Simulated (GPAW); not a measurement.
# Cost against accuracy in the optics of KTaO3, part 2 of 2

How far do the settings move the optical read-outs of KTaO3?

GPAW 26.7.0; DFT, LDA, plane-wave PAW (GPAW data sets), scalar-relativistic, RPA, optical limit.

So far, electronic dielectric constant ε∞, mean over x, y and z (by symmetry where fewer were run): step 3 (dielectric function, RPA) 4.98.

## (7) Scissors of 1.6 eV

df.py reads:

```python
from gpaw.response.df import DielectricFunction

df = DielectricFunction('full.gpw', frequencies={'type': 'nonlinear', 'domega0': 0.03, 'omega2': 8},
                        ecut=50,
                        eta=0.15,
                        nbands=67,
                        eshift=1.6,
                        txt='df.txt')
for direction in ['x']:
    df.get_dielectric_function(xc='RPA', direction=direction, filename=f'df_{direction}.csv')
```

On the command line:

```
$ OMP_NUM_THREADS=1 python df.py
```

The log of the run:

```text
Using integrator: PointIntegrator
NonLinearFrequencyDescriptor(from 0.000 to 110.490 eV, 549 points)
Nonperiodic BCs:  [False False False]
Using integrator: PointIntegrator
NonLinearFrequencyDescriptor(from 0.000 to 110.490 eV, 549 points)
Nonperiodic BCs:  [False False False]

Calculating chi0 body with:
    Ground state adapter containing:
    Number of spins: 1
    Number of kpoints: 512
    Number of irreducible kpoints: 35
    Number of completely occupied states: 20
    Number of partially occupied states: 20

    Linear response parametrization:
    q_c: [0.0, 0.0, 0.0]
[...]
Calculating chi0 optical extensions with:
    Ground state adapter containing:
    Number of spins: 1
    Number of kpoints: 512
    Number of irreducible kpoints: 35
    Number of completely occupied states: 20
    Number of partially occupied states: 20

    Linear response parametrization:
    Number of frequency points: 549
    Planewave cutoff: 50.0
    Number of bands: 67
    Number of planewaves: 57
    Broadening (eta): 0.15
Integrating chi0 head and wings.

Symmetries of q_c:
    Direct symmetries (Uq -> q): 48
    Indirect symmetries (TUq -> q): 0
In total 48 allowed symmetries.

35 groups of equivalent kpoints. 93.1640625% reduction.

Integral kind: spectral function wings
```

Elapsed: 20 s, on 1 thread of Arm Neoverse V1, shared host; peak memory 0.34 GiB.

Numbers from this step:

| Quantity | Value |
| --- | --- |
| electronic dielectric constant ε∞, mean over x, y and z (by symmetry where fewer were run) | 4.218 |
| main peak of Im epsilon, first axis | 6.621 eV |

The runs together. Im ε against photon energy; read off at these points:

```tsv
photon energy (eV)	base run	scissors of 1.6 eV
0.000	0	0
0.250	0.00992	0.00395
0.500	0.0203	0.00798
0.750	0.0317	0.0122
1.000	0.0449	0.0166
1.250	0.0609	0.0215
1.500	0.0816	0.0268
1.750	0.111	0.0329
2.000	0.156	0.0399
2.250	0.240	0.0482
2.500	0.471	0.0584
2.750	1.26	0.0712
3.000	1.94	0.0882
3.250	1.51	0.112
3.500	2.31	0.148
3.750	5.44	0.211
3.850	5.92	0.253
4.000	5.12	0.356
4.250	2.58	0.878
4.500	2.44	1.76
4.750	4.25	1.72
5.000	6.50	1.85
5.250	4.58	4.12
5.500	3.48	5.80
5.750	5.23	3.59
5.918	6.04	2.29
6.000	5.72	2.24
6.250	4.12	3.35
6.500	2.20	5.69
6.602	1.81	6.56
6.750	1.46	5.57
7.000	0.968	3.65
7.250	1.05	4.49
7.500	1.56	6.06
7.750	1.80	4.84
8.000	2.10	2.89
8.250	2.62	1.71
8.500	2.11	1.12
8.750	3.27	0.942
9.000	4.06	1.38
9.250	4.54	1.83
9.284	4.58	1.86
9.500	4.38	1.73
9.750	4.15	2.72
10.000	3.91	2.11
10.250	4.41	2.74
10.376	4.67	3.45
10.500	4.46	4.03
10.750	3.14	4.31
11.000	2.38	4.54
11.250	1.89	4.13
11.500	1.88	3.98
11.750	1.76	4.20
12.000	1.64	4.65
12.250	1.79	3.80
12.500	1.56	2.52
12.750	1.62	2.11
13.000	1.89	1.84
13.250	1.96	1.86
13.500	1.90	1.63
13.750	1.93	1.79
```

ε∞ goes from 4.98 to 4.22 and the main peak goes from 5.02 to 6.62 eV, at about the same cost with the bands' step included (this step alone took 20 s, against 20 s).

The most distinct maxima of the Im ε (base run) lie at 3.85, 5.03, 5.92 and 10.38 eV, the highest at 5.03 eV. 

## (8) Scissors of 2 eV

df.py: that of step 7 with these lines changed.

```diff
@@ -6,3 +6,3 @@
                         nbands=67,
-                        eshift=1.6,
+                        eshift=2.0,
                         txt='df.txt')
```

On the command line:

```
$ OMP_NUM_THREADS=1 python df.py
```

The log of the run:

```text
Using integrator: PointIntegrator
NonLinearFrequencyDescriptor(from 0.000 to 110.490 eV, 549 points)
Nonperiodic BCs:  [False False False]
Using integrator: PointIntegrator
NonLinearFrequencyDescriptor(from 0.000 to 110.490 eV, 549 points)
Nonperiodic BCs:  [False False False]

Calculating chi0 body with:
    Ground state adapter containing:
    Number of spins: 1
    Number of kpoints: 512
    Number of irreducible kpoints: 35
    Number of completely occupied states: 20
    Number of partially occupied states: 20

    Linear response parametrization:
    q_c: [0.0, 0.0, 0.0]
[...]
Calculating chi0 optical extensions with:
    Ground state adapter containing:
    Number of spins: 1
    Number of kpoints: 512
    Number of irreducible kpoints: 35
    Number of completely occupied states: 20
    Number of partially occupied states: 20

    Linear response parametrization:
    Number of frequency points: 549
    Planewave cutoff: 50.0
    Number of bands: 67
    Number of planewaves: 57
    Broadening (eta): 0.15
Integrating chi0 head and wings.

Symmetries of q_c:
    Direct symmetries (Uq -> q): 48
    Indirect symmetries (TUq -> q): 0
In total 48 allowed symmetries.

35 groups of equivalent kpoints. 93.1640625% reduction.

Integral kind: spectral function wings
```

It took 20 s on 1 thread; peak memory 0.34 GiB.

Read-outs, printed or worked out from the files:

| Item | Value |
| --- | --- |
| electronic dielectric constant ε∞, mean over x, y and z (by symmetry where fewer were run) | 4.079 |
| main peak of Im epsilon, first axis | 7.024 eV |

The Im ε has structure finer than the step of the table below, so its rows give means over 0.5 eV, whole bins alone (the curve runs from 0 to 14.0 eV). Peaks (eV: height): base run 3.85: 5.92, 5.03: 6.58, 5.92: 6.04, 10.38: 4.68; scissors of 2 eV 5.87: 5.92, 7.04: 6.57, 7.91: 6.07, 12.42: 4.65.

The runs together. Im ε against photon energy; means over each step:

```tsv
photon energy (eV)	base run	scissors of 2 eV
0.5	0.0205	0.00666
1.0	0.0454	0.0138
1.5	0.0830	0.0220
2.0	0.162	0.0321
2.5	0.572	0.0457
3.0	1.70	0.0658
3.5	2.79	0.1000
4.0	4.75	0.177
4.5	2.76	0.587
5.0	5.58	1.72
5.5	4.07	2.81
6.0	5.37	4.77
6.5	2.44	2.79
7.0	1.07	5.60
7.5	1.53	4.11
8.0	2.16	5.40
8.5	2.44	2.48
9.0	4.06	1.09
9.5	4.36	1.54
10.0	4.08	2.17
10.5	4.23	2.45
11.0	2.40	4.06
11.5	1.85	4.36
12.0	1.70	4.09
12.5	1.62	4.23
13.0	1.85	2.41
13.5	1.93	1.85
```

ε∞ goes from 4.98 to 4.08 and the main peak goes from 5.02 to 7.02 eV, at about the same cost with the bands' step included (this step alone took 20 s, against 20 s).

## (9) The ladder

Times include the step that made the bands; memory is that of the last step alone.

Times are for 1 thread of Arm Neoverse V1, shared host. Results by setting:

```tsv
no.	run	electronic dielectric constant ε∞, mean over x, y and z (by symmetry where fewer were run)	main peak of Im epsilon, first axis (eV)	time	memory (GiB)
1	dielectric function, RPA	4.982	5.023	2.9 min	0.34
2	scissors of 0.4 eV	4.750	5.421	2.9 min	0.34
3	scissors of 0.8 eV	4.55	5.821	2.9 min	0.34
4	scissors of 1.2 eV	4.374	6.223	2.9 min	0.34
5	scissors of 1.6 eV	4.218	6.621	2.9 min	0.34
6	scissors of 2 eV	4.079	7.024	2.9 min	0.34
```

## (10) Summary of results

- electronic dielectric constant ε∞, mean over x, y and z (by symmetry where fewer were run) (RPA): 4.98
- main peak of Im epsilon, first axis: 5.02 eV

In words: ε∞ moves most in “scissors of 2 eV” (-18 %), “scissors of 1.6 eV” (-15 %) and “scissors of 1.2 eV” (-12 %). On the mesh the gap is 2.03 eV and the least direct gap 2.68 eV, so on this mesh the band edges lie at different points. Across the runs of step 9 the electronic dielectric constant ε∞, mean over x, y and z (by symmetry where fewer were run) runs from 4.08 (scissors of 2 eV) to 4.98 (dielectric function, RPA). Excitons and phonon-assisted transitions are missing; LDA gaps are as a rule too small, which pulls the onset down and ε∞ up. Spin-orbit coupling is left out although heavy atoms are present. The sum runs over mesh points, so small or evenly spaced maxima can still be ripples of the mesh. In this version of GPAW the matrix elements of the optical limit are incomplete, which can lower ε − 1 by up to a tenth where first-row anions or d states rule, and shift it by more in d metals.

[Machine, clock and banner lines and Python warnings are left out of the logs.]

[Logs are printed without paths, hosts, clocks, repeated set-up lines and the standing remarks that a program may print on its own settings, such as how far it seeks lower states.]

[Hosts, paths, dates, database ids (printed as entryN), source tags and the programs' standing remarks are cut or masked in the printed files.]
